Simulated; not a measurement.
## CePRuO: which magnetic order is lowest

Wanted: the moments of CePRuO and the energy of each order that was tried.

Main program and level: unnamed code; PBE with U = 6 eV on Ce f; plane-wave spin-polarised DFT, collinear, default PAW files, self-consistent single point.

**Measured values to reproduce.**

For CeRuPO, tetragonal ZrCuSiAs type (Sn-flux single crystal, 2 K), “Single crystal growth and anisotropy of CeRuPO” (2007, arxiv:0709.4144) gives, by SQUID magnetization hysteresis loop: moment (spontaneous moment along c) 0.3 μB [bulk spontaneous magnetization from hysteresis loop, below the 0.43 muB saturation value].

Report form: the programs' logs are mostly left out.

In doubt: a part-filled 4f shell, where there is one, can sit in one of many states, so energies may not be the lowest and differences between runs may mislead.

### Step 1. Starting point

Symmetry: P4/nmm, No. 129, tetragonal system. Conventional cell: a = 4.021 Å, b = 4.021 Å, c = 8.019 Å, α = 90.00°, β = 90.00°, γ = 90.00°. Ce has 4 O at 2.35 Å nearest. P has 4 Ru at 2.33 Å nearest. Ru has 4 P at 2.33 Å nearest. Nearest to O lie 4 Ce at 2.35 Å. Farther neighbours and most contacts between anions are not listed.

### Step 2. Start 1: ferro ++

A self-consistent run from these starting moments shows which magnetic state they lead to.

All moments start parallel, the simplest order.

Input file input.yaml:

```yaml
crystal:
  lattice:
    - [4.020868, 0.0, 0.0]
    - [0.0, 4.020868, 0.0]
    - [0.0, 0.0, 8.019212]
  atoms:
    - { symbol: Ce, position: [0.0, 0.5, 0.849063], spin: 1.0 }
    - { symbol: Ce, position: [0.5, 0.0, 0.150937], spin: 1.0 }
    - { symbol: P, position: [0.5, 0.0, 0.64705] }
    - { symbol: P, position: [0.0, 0.5, 0.35295] }
    - { symbol: Ru, position: [0.0, 0.0, 0.5] }
    - { symbol: Ru, position: [0.5, 0.5, 0.5] }
    - { symbol: O, position: [0.5, 0.5, 0.0] }
    - { symbol: O, position: [0.0, 0.0, 0.0] }
magnetization:
  spin_polarized: true
kpoints:
  mp_grid: { grid: [8, 8, 4] }
hamiltonian:
  xc: pbe
  hubbard: { sites: [{ species: Ce, l: f, u_eff: 6.0 }] }
scf:
  occupations: { method: fermi_dirac, width: 0.05 }
checkpoint:
  write: ground.run
  compress: false
  write_wavefunctions: false
  write_every: 100000
```

Run with:

```console
$ dft run input.yaml --threads 4 --pin off --max-ram 8192MiB --backend cpu --events-out ev --progress --plain --runs-dir out
```

Wall time 87 s (4 threads of Arm Neoverse V1, shared host); peak memory 1.3 GiB.

Site moment by atom:

```tsv
atom	site moment (μB)
Ce1	0.920
Ce2	0.920
P3	-0.004
P4	-0.004
Ru5	-0.010
Ru6	-0.010
O7	-0.011
O8	-0.011
```

The run ends ferromagnetic, with moments up to 0.920 μB.

### Step 3. Start 2: antiferro q=(0,0,1/2) +−−+

Wavevectors q are in fractions of the reciprocal vectors of the first cell as typed.

Now an order with opposed moments, at the same cutoff and smearing.

The shells start from the occupation matrices of the lowest run so far, in the hope that the orders share one orbital state.

This order needs a doubled cell of 16 atoms.

Input file input.yaml:

```yaml
crystal:
  lattice:
    - [4.020868, 0.0, 0.0]
    - [0.0, 4.020868, 0.0]
    - [0.0, 0.0, 16.038424]
  atoms:
    - { symbol: Ce, position: [0.0, 0.5, 0.4245315], spin: 1.0 }
    - { symbol: Ce, position: [0.0, 0.5, 0.9245315], spin: -1.0 }
    - { symbol: Ce, position: [0.5, 0.0, 0.0754685], spin: -1.0 }
    - { symbol: Ce, position: [0.5, 0.0, 0.5754685], spin: 1.0 }
    - { symbol: P, position: [0.5, 0.0, 0.323525] }
    - { symbol: P, position: [0.5, 0.0, 0.823525] }
    - { symbol: P, position: [0.0, 0.5, 0.176475] }
    - { symbol: P, position: [0.0, 0.5, 0.676475] }
    - { symbol: Ru, position: [0.0, 0.0, 0.25] }
    - { symbol: Ru, position: [0.0, 0.0, 0.75] }
    - { symbol: Ru, position: [0.5, 0.5, 0.25] }
    - { symbol: Ru, position: [0.5, 0.5, 0.75] }
    - { symbol: O, position: [0.5, 0.5, 0.0] }
    - { symbol: O, position: [0.5, 0.5, 0.5] }
    - { symbol: O, position: [0.0, 0.0, 0.0] }
    - { symbol: O, position: [0.0, 0.0, 0.5] }
magnetization:
  spin_polarized: true
kpoints:
  mp_grid: { grid: [8, 8, 2] }
hamiltonian:
  xc: pbe
  hubbard:
    occupation_matrices:
      a0_more:
        matrix:
          - [0.009, 0.0, 0.0, -0.0003, 0.0, 0.0, 0.0]
          - [0.0, 0.0084, 0.0, 0.0, 0.0, -0.0003, 0.0]
          - [0.0, 0.0, 0.6343, 0.0, 0.0, 0.0, -0.4699]
          - [-0.0003, 0.0, 0.0, 0.021, 0.0, 0.0, 0.0]
          - [0.0, 0.0, 0.0, 0.0, 0.0086, 0.0, 0.0]
          - [0.0, -0.0003, 0.0, 0.0, 0.0, 0.011, 0.0]
          - [0.0, 0.0, -0.4699, 0.0, 0.0, 0.0, 0.3656]
      a0_less:
        matrix:
          - [0.0084, 0.0, 0.0, 0.0001, 0.0, 0.0, 0.0]
          - [0.0, 0.0076, 0.0, 0.0, 0.0, -0.0007, 0.0]
          - [0.0, 0.0, 0.0072, 0.0, 0.0, 0.0, 0.001]
          - [0.0001, 0.0, 0.0, 0.0189, 0.0, 0.0, 0.0]
          - [0.0, 0.0, 0.0, 0.0, 0.0082, 0.0, 0.0]
          - [0.0, -0.0007, 0.0, 0.0, 0.0, 0.0103, 0.0]
          - [0.0, 0.0, 0.001, 0.0, 0.0, 0.0, 0.0099]
      a1_more:
        matrix:
          - [0.009, 0.0, 0.0, -0.0003, 0.0, 0.0, 0.0]
          - [0.0, 0.0084, 0.0, 0.0, 0.0, -0.0003, 0.0]
          - [0.0, 0.0, 0.6343, 0.0, 0.0, 0.0, -0.4699]
          - [-0.0003, 0.0, 0.0, 0.021, 0.0, 0.0, 0.0]
          - [0.0, 0.0, 0.0, 0.0, 0.0086, 0.0, 0.0]
          - [0.0, -0.0003, 0.0, 0.0, 0.0, 0.011, 0.0]
          - [0.0, 0.0, -0.4699, 0.0, 0.0, 0.0, 0.3656]
      a1_less:
        matrix:
          - [0.0084, 0.0, 0.0, 0.0001, 0.0, 0.0, 0.0]
          - [0.0, 0.0076, 0.0, 0.0, 0.0, -0.0007, 0.0]
          - [0.0, 0.0, 0.0072, 0.0, 0.0, 0.0, 0.001]
          - [0.0001, 0.0, 0.0, 0.0189, 0.0, 0.0, 0.0]
          - [0.0, 0.0, 0.0, 0.0, 0.0082, 0.0, 0.0]
          - [0.0, -0.0007, 0.0, 0.0, 0.0, 0.0103, 0.0]
          - [0.0, 0.0, 0.001, 0.0, 0.0, 0.0, 0.0099]
    sites:
      - { site: 0, l: f, u_eff: 6.0, starting_ns: [{ spin: up, occupation_matrix: a0_more }, { spin: down, occupation_matrix: a0_less }] }
      - { site: 1, l: f, u_eff: 6.0, starting_ns: [{ spin: up, occupation_matrix: a0_less }, { spin: down, occupation_matrix: a0_more }] }
      - { site: 2, l: f, u_eff: 6.0, starting_ns: [{ spin: up, occupation_matrix: a1_less }, { spin: down, occupation_matrix: a1_more }] }
      - { site: 3, l: f, u_eff: 6.0, starting_ns: [{ spin: up, occupation_matrix: a1_more }, { spin: down, occupation_matrix: a1_less }] }
scf:
  occupations: { method: fermi_dirac, width: 0.05 }
  lower_state_search: "off"
checkpoint:
  write: ground.run
  compress: false
  write_wavefunctions: false
  write_every: 100000
```

Elapsed: 89 s, on 4 threads; peak memory 2.7 GiB.

Site moment by atom:

```tsv
atom	site moment (μB)
Ce1	0.920
Ce2	-0.920
Ce3	-0.920
Ce4	0.920
P5	-0.004
P6	0.004
P7	0.004
P8	-0.004
Ru9	-0.007
Ru10	0.007
Ru11	0.007
Ru12	-0.007
O13	0.011
O14	-0.011
O15	0.011
O16	-0.011
```

The run ends antiferromagnetic, with moments up to 0.920 μB.

### Step 4. Start 3: antiferro q=(0,1/2,0) +−+−

The shells start from the occupation matrices of the lowest run so far, in the hope that the orders share one orbital state.

The cell is doubled to 16 atoms to hold this order.

This run holds the same structure in another cell (b 4.021 → 8.042 Å, c 16.038 → 8.019 Å).

input.yaml, as its differences from that of step 3:

```diff
@@ -3,21 +3,21 @@
     - [4.020868, 0.0, 0.0]
-    - [0.0, 4.020868, 0.0]
-    - [0.0, 0.0, 16.038424]
+    - [0.0, 8.041736, 0.0]
+    - [0.0, 0.0, 8.019212]
   atoms:
-    - { symbol: Ce, position: [0.0, 0.5, 0.4245315], spin: 1.0 }
-    - { symbol: Ce, position: [0.0, 0.5, 0.9245315], spin: -1.0 }
-    - { symbol: Ce, position: [0.5, 0.0, 0.0754685], spin: -1.0 }
-    - { symbol: Ce, position: [0.5, 0.0, 0.5754685], spin: 1.0 }
-    - { symbol: P, position: [0.5, 0.0, 0.323525] }
-    - { symbol: P, position: [0.5, 0.0, 0.823525] }
-    - { symbol: P, position: [0.0, 0.5, 0.176475] }
-    - { symbol: P, position: [0.0, 0.5, 0.676475] }
[... 19 atom lines left out ...]
+    - { symbol: O, position: [0.5, 0.75, 0.0] }
     - { symbol: O, position: [0.0, 0.0, 0.0] }
-    - { symbol: O, position: [0.0, 0.0, 0.5] }
+    - { symbol: O, position: [0.0, 0.5, 0.0] }
 magnetization:
@@ -25,3 +25,3 @@
 kpoints:
-  mp_grid: { grid: [8, 8, 2] }
+  mp_grid: { grid: [8, 4, 4] }
 hamiltonian:
@@ -69,4 +69,4 @@
       - { site: 1, l: f, u_eff: 6.0, starting_ns: [{ spin: up, occupation_matrix: a0_less }, { spin: down, occupation_matrix: a0_more }] }
-      - { site: 2, l: f, u_eff: 6.0, starting_ns: [{ spin: up, occupation_matrix: a1_less }, { spin: down, occupation_matrix: a1_more }] }
-      - { site: 3, l: f, u_eff: 6.0, starting_ns: [{ spin: up, occupation_matrix: a1_more }, { spin: down, occupation_matrix: a1_less }] }
+      - { site: 2, l: f, u_eff: 6.0, starting_ns: [{ spin: up, occupation_matrix: a1_more }, { spin: down, occupation_matrix: a1_less }] }
+      - { site: 3, l: f, u_eff: 6.0, starting_ns: [{ spin: up, occupation_matrix: a1_less }, { spin: down, occupation_matrix: a1_more }] }
 scf:
```

Wall time 84 s (4 threads); peak memory 2.7 GiB; 5.6 min of CPU time.

Site moment by atom:

```tsv
atom	site moment (μB)
Ce1	0.919
Ce2	-0.919
Ce3	0.919
Ce4	-0.919
P5	-0.001
P6	0.001
P7	-0.001
P8	0.001
Ru9	0.002
Ru10	-0.002
Ru11	0.002
Ru12	-0.002
O13	-0.002
O14	0.002
O15	-0.002
O16	0.002
```

The run ends antiferromagnetic, with moments up to 0.919 μB.

### Step 5. Order 4, typed as antiferro q=(0,0,1/2) +−+−

To compare like with like, the orbital state of the lowest run so far is carried over.

The cell is doubled to 16 atoms to hold this order.

input.yaml, the sections that differ from step 4:

```yaml
crystal:
  lattice:
    - [4.020868, 0.0, 0.0]
    - [0.0, 4.020868, 0.0]
    - [0.0, 0.0, 16.038424]
  atoms:
    - { symbol: Ce, position: [0.0, 0.5, 0.4245315], spin: 1.0 }
    - { symbol: Ce, position: [0.0, 0.5, 0.9245315], spin: -1.0 }
    - { symbol: Ce, position: [0.5, 0.0, 0.0754685], spin: 1.0 }
    - { symbol: Ce, position: [0.5, 0.0, 0.5754685], spin: -1.0 }
    - { symbol: P, position: [0.5, 0.0, 0.323525] }
    - { symbol: P, position: [0.5, 0.0, 0.823525] }
    - { symbol: P, position: [0.0, 0.5, 0.176475] }
    - { symbol: P, position: [0.0, 0.5, 0.676475] }
    - { symbol: Ru, position: [0.0, 0.0, 0.25] }
    - { symbol: Ru, position: [0.0, 0.0, 0.75] }
    - { symbol: Ru, position: [0.5, 0.5, 0.25] }
    - { symbol: Ru, position: [0.5, 0.5, 0.75] }
    - { symbol: O, position: [0.5, 0.5, 0.0] }
    - { symbol: O, position: [0.5, 0.5, 0.5] }
    - { symbol: O, position: [0.0, 0.0, 0.0] }
    - { symbol: O, position: [0.0, 0.0, 0.5] }
kpoints:
  mp_grid: { grid: [8, 8, 2] }
# magnetization, hamiltonian, scf, checkpoint: as in step 4
```

Elapsed: 87 s, on 4 threads; peak memory 2.7 GiB.

The run ends antiferromagnetic, with moments up to 0.920 μB, 0.0517 meV an atom above the first run in free energy.

### Step 6. Order 5, typed as antiferro +−

The shells start from the occupation matrices of the lowest run so far, in the hope that the orders share one orbital state.

input.yaml, as its differences from that of step 5:

```diff
@@ -4,20 +4,12 @@
     - [0.0, 4.020868, 0.0]
-    - [0.0, 0.0, 16.038424]
+    - [0.0, 0.0, 8.019212]
   atoms:
-    - { symbol: Ce, position: [0.0, 0.5, 0.4245315], spin: 1.0 }
-    - { symbol: Ce, position: [0.0, 0.5, 0.9245315], spin: -1.0 }
-    - { symbol: Ce, position: [0.5, 0.0, 0.0754685], spin: 1.0 }
-    - { symbol: Ce, position: [0.5, 0.0, 0.5754685], spin: -1.0 }
-    - { symbol: P, position: [0.5, 0.0, 0.323525] }
-    - { symbol: P, position: [0.5, 0.0, 0.823525] }
-    - { symbol: P, position: [0.0, 0.5, 0.176475] }
-    - { symbol: P, position: [0.0, 0.5, 0.676475] }
-    - { symbol: Ru, position: [0.0, 0.0, 0.25] }
-    - { symbol: Ru, position: [0.0, 0.0, 0.75] }
-    - { symbol: Ru, position: [0.5, 0.5, 0.25] }
-    - { symbol: Ru, position: [0.5, 0.5, 0.75] }
+    - { symbol: Ce, position: [0.0, 0.5, 0.849063], spin: 1.0 }
+    - { symbol: Ce, position: [0.5, 0.0, 0.150937], spin: -1.0 }
+    - { symbol: P, position: [0.5, 0.0, 0.64705] }
+    - { symbol: P, position: [0.0, 0.5, 0.35295] }
+    - { symbol: Ru, position: [0.0, 0.0, 0.5] }
+    - { symbol: Ru, position: [0.5, 0.5, 0.5] }
     - { symbol: O, position: [0.5, 0.5, 0.0] }
-    - { symbol: O, position: [0.5, 0.5, 0.5] }
     - { symbol: O, position: [0.0, 0.0, 0.0] }
-    - { symbol: O, position: [0.0, 0.0, 0.5] }
 magnetization:
@@ -25,3 +17,3 @@
 kpoints:
-  mp_grid: { grid: [8, 8, 2] }
+  mp_grid: { grid: [8, 8, 4] }
 hamiltonian:
@@ -68,5 +60,3 @@
       - { site: 0, l: f, u_eff: 6.0, starting_ns: [{ spin: up, occupation_matrix: a0_more }, { spin: down, occupation_matrix: a0_less }] }
-      - { site: 1, l: f, u_eff: 6.0, starting_ns: [{ spin: up, occupation_matrix: a0_less }, { spin: down, occupation_matrix: a0_more }] }
-      - { site: 2, l: f, u_eff: 6.0, starting_ns: [{ spin: up, occupation_matrix: a1_more }, { spin: down, occupation_matrix: a1_less }] }
-      - { site: 3, l: f, u_eff: 6.0, starting_ns: [{ spin: up, occupation_matrix: a1_less }, { spin: down, occupation_matrix: a1_more }] }
+      - { site: 1, l: f, u_eff: 6.0, starting_ns: [{ spin: up, occupation_matrix: a1_less }, { spin: down, occupation_matrix: a1_more }] }
 scf:
```

Elapsed: 99 s, on 4 threads; peak memory 1.3 GiB; 6.5 min of CPU time.

The run ends antiferromagnetic, with moments up to 0.919 μB.

### Step 7. Start 6: antiferro q=(1/2,1/2,0) +−+−

The shells start from the occupation matrices of the lowest run so far, in the hope that the orders share one orbital state.

This order needs a doubled cell of 16 atoms.

input.yaml, as its differences from that of step 6:

```diff
@@ -2,14 +2,22 @@
   lattice:
-    - [4.020868, 0.0, 0.0]
-    - [0.0, 4.020868, 0.0]
+    - [8.041736, 0.0, 0.0]
+    - [4.020868, 4.020868, 0.0]
     - [0.0, 0.0, 8.019212]
   atoms:
-    - { symbol: Ce, position: [0.0, 0.5, 0.849063], spin: 1.0 }
-    - { symbol: Ce, position: [0.5, 0.0, 0.150937], spin: -1.0 }
-    - { symbol: P, position: [0.5, 0.0, 0.64705] }
-    - { symbol: P, position: [0.0, 0.5, 0.35295] }
+    - { symbol: Ce, position: [0.75, 0.5, 0.849063], spin: 1.0 }
+    - { symbol: Ce, position: [0.25, 0.5, 0.849063], spin: -1.0 }
+    - { symbol: Ce, position: [0.25, 0.0, 0.150937], spin: 1.0 }
+    - { symbol: Ce, position: [0.75, 0.0, 0.150937], spin: -1.0 }
+    - { symbol: P, position: [0.25, 0.0, 0.64705] }
+    - { symbol: P, position: [0.75, 0.0, 0.64705] }
+    - { symbol: P, position: [0.75, 0.5, 0.35295] }
+    - { symbol: P, position: [0.25, 0.5, 0.35295] }
     - { symbol: Ru, position: [0.0, 0.0, 0.5] }
+    - { symbol: Ru, position: [0.5, 0.0, 0.5] }
+    - { symbol: Ru, position: [0.0, 0.5, 0.5] }
     - { symbol: Ru, position: [0.5, 0.5, 0.5] }
+    - { symbol: O, position: [0.0, 0.5, 0.0] }
     - { symbol: O, position: [0.5, 0.5, 0.0] }
     - { symbol: O, position: [0.0, 0.0, 0.0] }
+    - { symbol: O, position: [0.5, 0.0, 0.0] }
 magnetization:
@@ -17,3 +25,3 @@
 kpoints:
-  mp_grid: { grid: [8, 8, 4] }
+  mp_grid: { grid: [4, 8, 4] }
 hamiltonian:
@@ -60,3 +68,5 @@
       - { site: 0, l: f, u_eff: 6.0, starting_ns: [{ spin: up, occupation_matrix: a0_more }, { spin: down, occupation_matrix: a0_less }] }
-      - { site: 1, l: f, u_eff: 6.0, starting_ns: [{ spin: up, occupation_matrix: a1_less }, { spin: down, occupation_matrix: a1_more }] }
+      - { site: 1, l: f, u_eff: 6.0, starting_ns: [{ spin: up, occupation_matrix: a0_less }, { spin: down, occupation_matrix: a0_more }] }
+      - { site: 2, l: f, u_eff: 6.0, starting_ns: [{ spin: up, occupation_matrix: a1_more }, { spin: down, occupation_matrix: a1_less }] }
+      - { site: 3, l: f, u_eff: 6.0, starting_ns: [{ spin: up, occupation_matrix: a1_less }, { spin: down, occupation_matrix: a1_more }] }
 scf:
```

The job ended after 92 s (4 threads; peak memory 2.8 GiB).

The run ends antiferromagnetic, with moments up to 0.919 μB.

### Step 8. Run 7 (ferro ++)

The same order again, its shells started from the orbital state of the lowest run.

Input file input.yaml:

```yaml
crystal:
  lattice:
    - [4.020868, 0.0, 0.0]
    - [0.0, 4.020868, 0.0]
    - [0.0, 0.0, 8.019212]
  atoms:
    - { symbol: Ce, position: [0.0, 0.5, 0.849063], spin: 1.0 }
    - { symbol: Ce, position: [0.5, 0.0, 0.150937], spin: 1.0 }
    - { symbol: P, position: [0.5, 0.0, 0.64705] }
    - { symbol: P, position: [0.0, 0.5, 0.35295] }
    - { symbol: Ru, position: [0.0, 0.0, 0.5] }
    - { symbol: Ru, position: [0.5, 0.5, 0.5] }
    - { symbol: O, position: [0.5, 0.5, 0.0] }
    - { symbol: O, position: [0.0, 0.0, 0.0] }
magnetization:
  spin_polarized: true
kpoints:
  mp_grid: { grid: [8, 8, 4] }
hamiltonian:
  xc: pbe
  hubbard:
    occupation_matrices:
      a0_more:
        matrix:
          - [0.0089, 0.0, 0.0, -0.0003, 0.0, 0.0, 0.0]
          - [0.0, 0.0084, -0.0001, 0.0, 0.0, -0.0003, 0.0001]
          - [0.0, -0.0001, 0.6349, 0.0, 0.0, -0.0002, -0.4697]
          - [-0.0003, 0.0, 0.0, 0.0208, 0.0, 0.0, 0.0]
          - [0.0, 0.0, 0.0, 0.0, 0.0086, 0.0, 0.0]
          - [0.0, -0.0003, -0.0002, 0.0, 0.0, 0.0111, 0.0001]
          - [0.0, 0.0001, -0.4697, 0.0, 0.0, 0.0001, 0.3649]
      a0_less:
        matrix:
          - [0.0084, 0.0, 0.0, 0.0001, 0.0, 0.0, 0.0]
          - [0.0, 0.0076, 0.0, 0.0, 0.0, -0.0007, 0.0]
          - [0.0, 0.0, 0.0072, 0.0, 0.0, 0.0, 0.0011]
          - [0.0001, 0.0, 0.0, 0.019, 0.0, 0.0, 0.0]
          - [0.0, 0.0, 0.0, 0.0, 0.0082, 0.0, 0.0]
          - [0.0, -0.0007, 0.0, 0.0, 0.0, 0.0103, 0.0]
          - [0.0, 0.0, 0.0011, 0.0, 0.0, 0.0, 0.01]
      a1_more:
        matrix:
          - [0.0089, 0.0, 0.0, -0.0003, 0.0, 0.0, 0.0]
          - [0.0, 0.0084, -0.0001, 0.0, 0.0, -0.0003, 0.0001]
          - [0.0, -0.0001, 0.6349, 0.0, 0.0, -0.0002, -0.4697]
          - [-0.0003, 0.0, 0.0, 0.0208, 0.0, 0.0, 0.0]
          - [0.0, 0.0, 0.0, 0.0, 0.0086, 0.0, 0.0]
          - [0.0, -0.0003, -0.0002, 0.0, 0.0, 0.0111, 0.0001]
          - [0.0, 0.0001, -0.4697, 0.0, 0.0, 0.0001, 0.3649]
      a1_less:
        matrix:
          - [0.0084, 0.0, 0.0, 0.0001, 0.0, 0.0, 0.0]
          - [0.0, 0.0076, 0.0, 0.0, 0.0, -0.0007, 0.0]
          - [0.0, 0.0, 0.0072, 0.0, 0.0, 0.0, 0.0011]
          - [0.0001, 0.0, 0.0, 0.019, 0.0, 0.0, 0.0]
          - [0.0, 0.0, 0.0, 0.0, 0.0082, 0.0, 0.0]
          - [0.0, -0.0007, 0.0, 0.0, 0.0, 0.0103, 0.0]
          - [0.0, 0.0, 0.0011, 0.0, 0.0, 0.0, 0.01]
    sites:
      - { site: 0, l: f, u_eff: 6.0, starting_ns: [{ spin: up, occupation_matrix: a0_more }, { spin: down, occupation_matrix: a0_less }] }
      - { site: 1, l: f, u_eff: 6.0, starting_ns: [{ spin: up, occupation_matrix: a1_more }, { spin: down, occupation_matrix: a1_less }] }
scf:
  occupations: { method: fermi_dirac, width: 0.05 }
  lower_state_search: "off"
checkpoint:
  write: ground.run
  compress: false
  write_wavefunctions: false
  write_every: 100000
```

It took 76 s on 4 threads; peak memory 1.5 GiB; 4.9 min of CPU time.

The run ends ferromagnetic, with moments up to 0.920 μB.

It ends on the same state as the earlier run of this order.

[end of part 1 of 2]

[Logs and program files are shortened in this print: banners, set-up blocks, solver, clock and traceback lines can be left out without a mark of their own.]

[Logs are printed without paths, hosts, clocks, repeated set-up lines and the standing remarks that a program may print on its own settings, such as how far it seeks lower states.]

[Hosts, paths, dates, database ids (printed as entryN), source tags and the programs' standing remarks are cut or masked in the printed files.]

[Where a cell is said to come from a database of computed structures, the database is the Materials Project.]
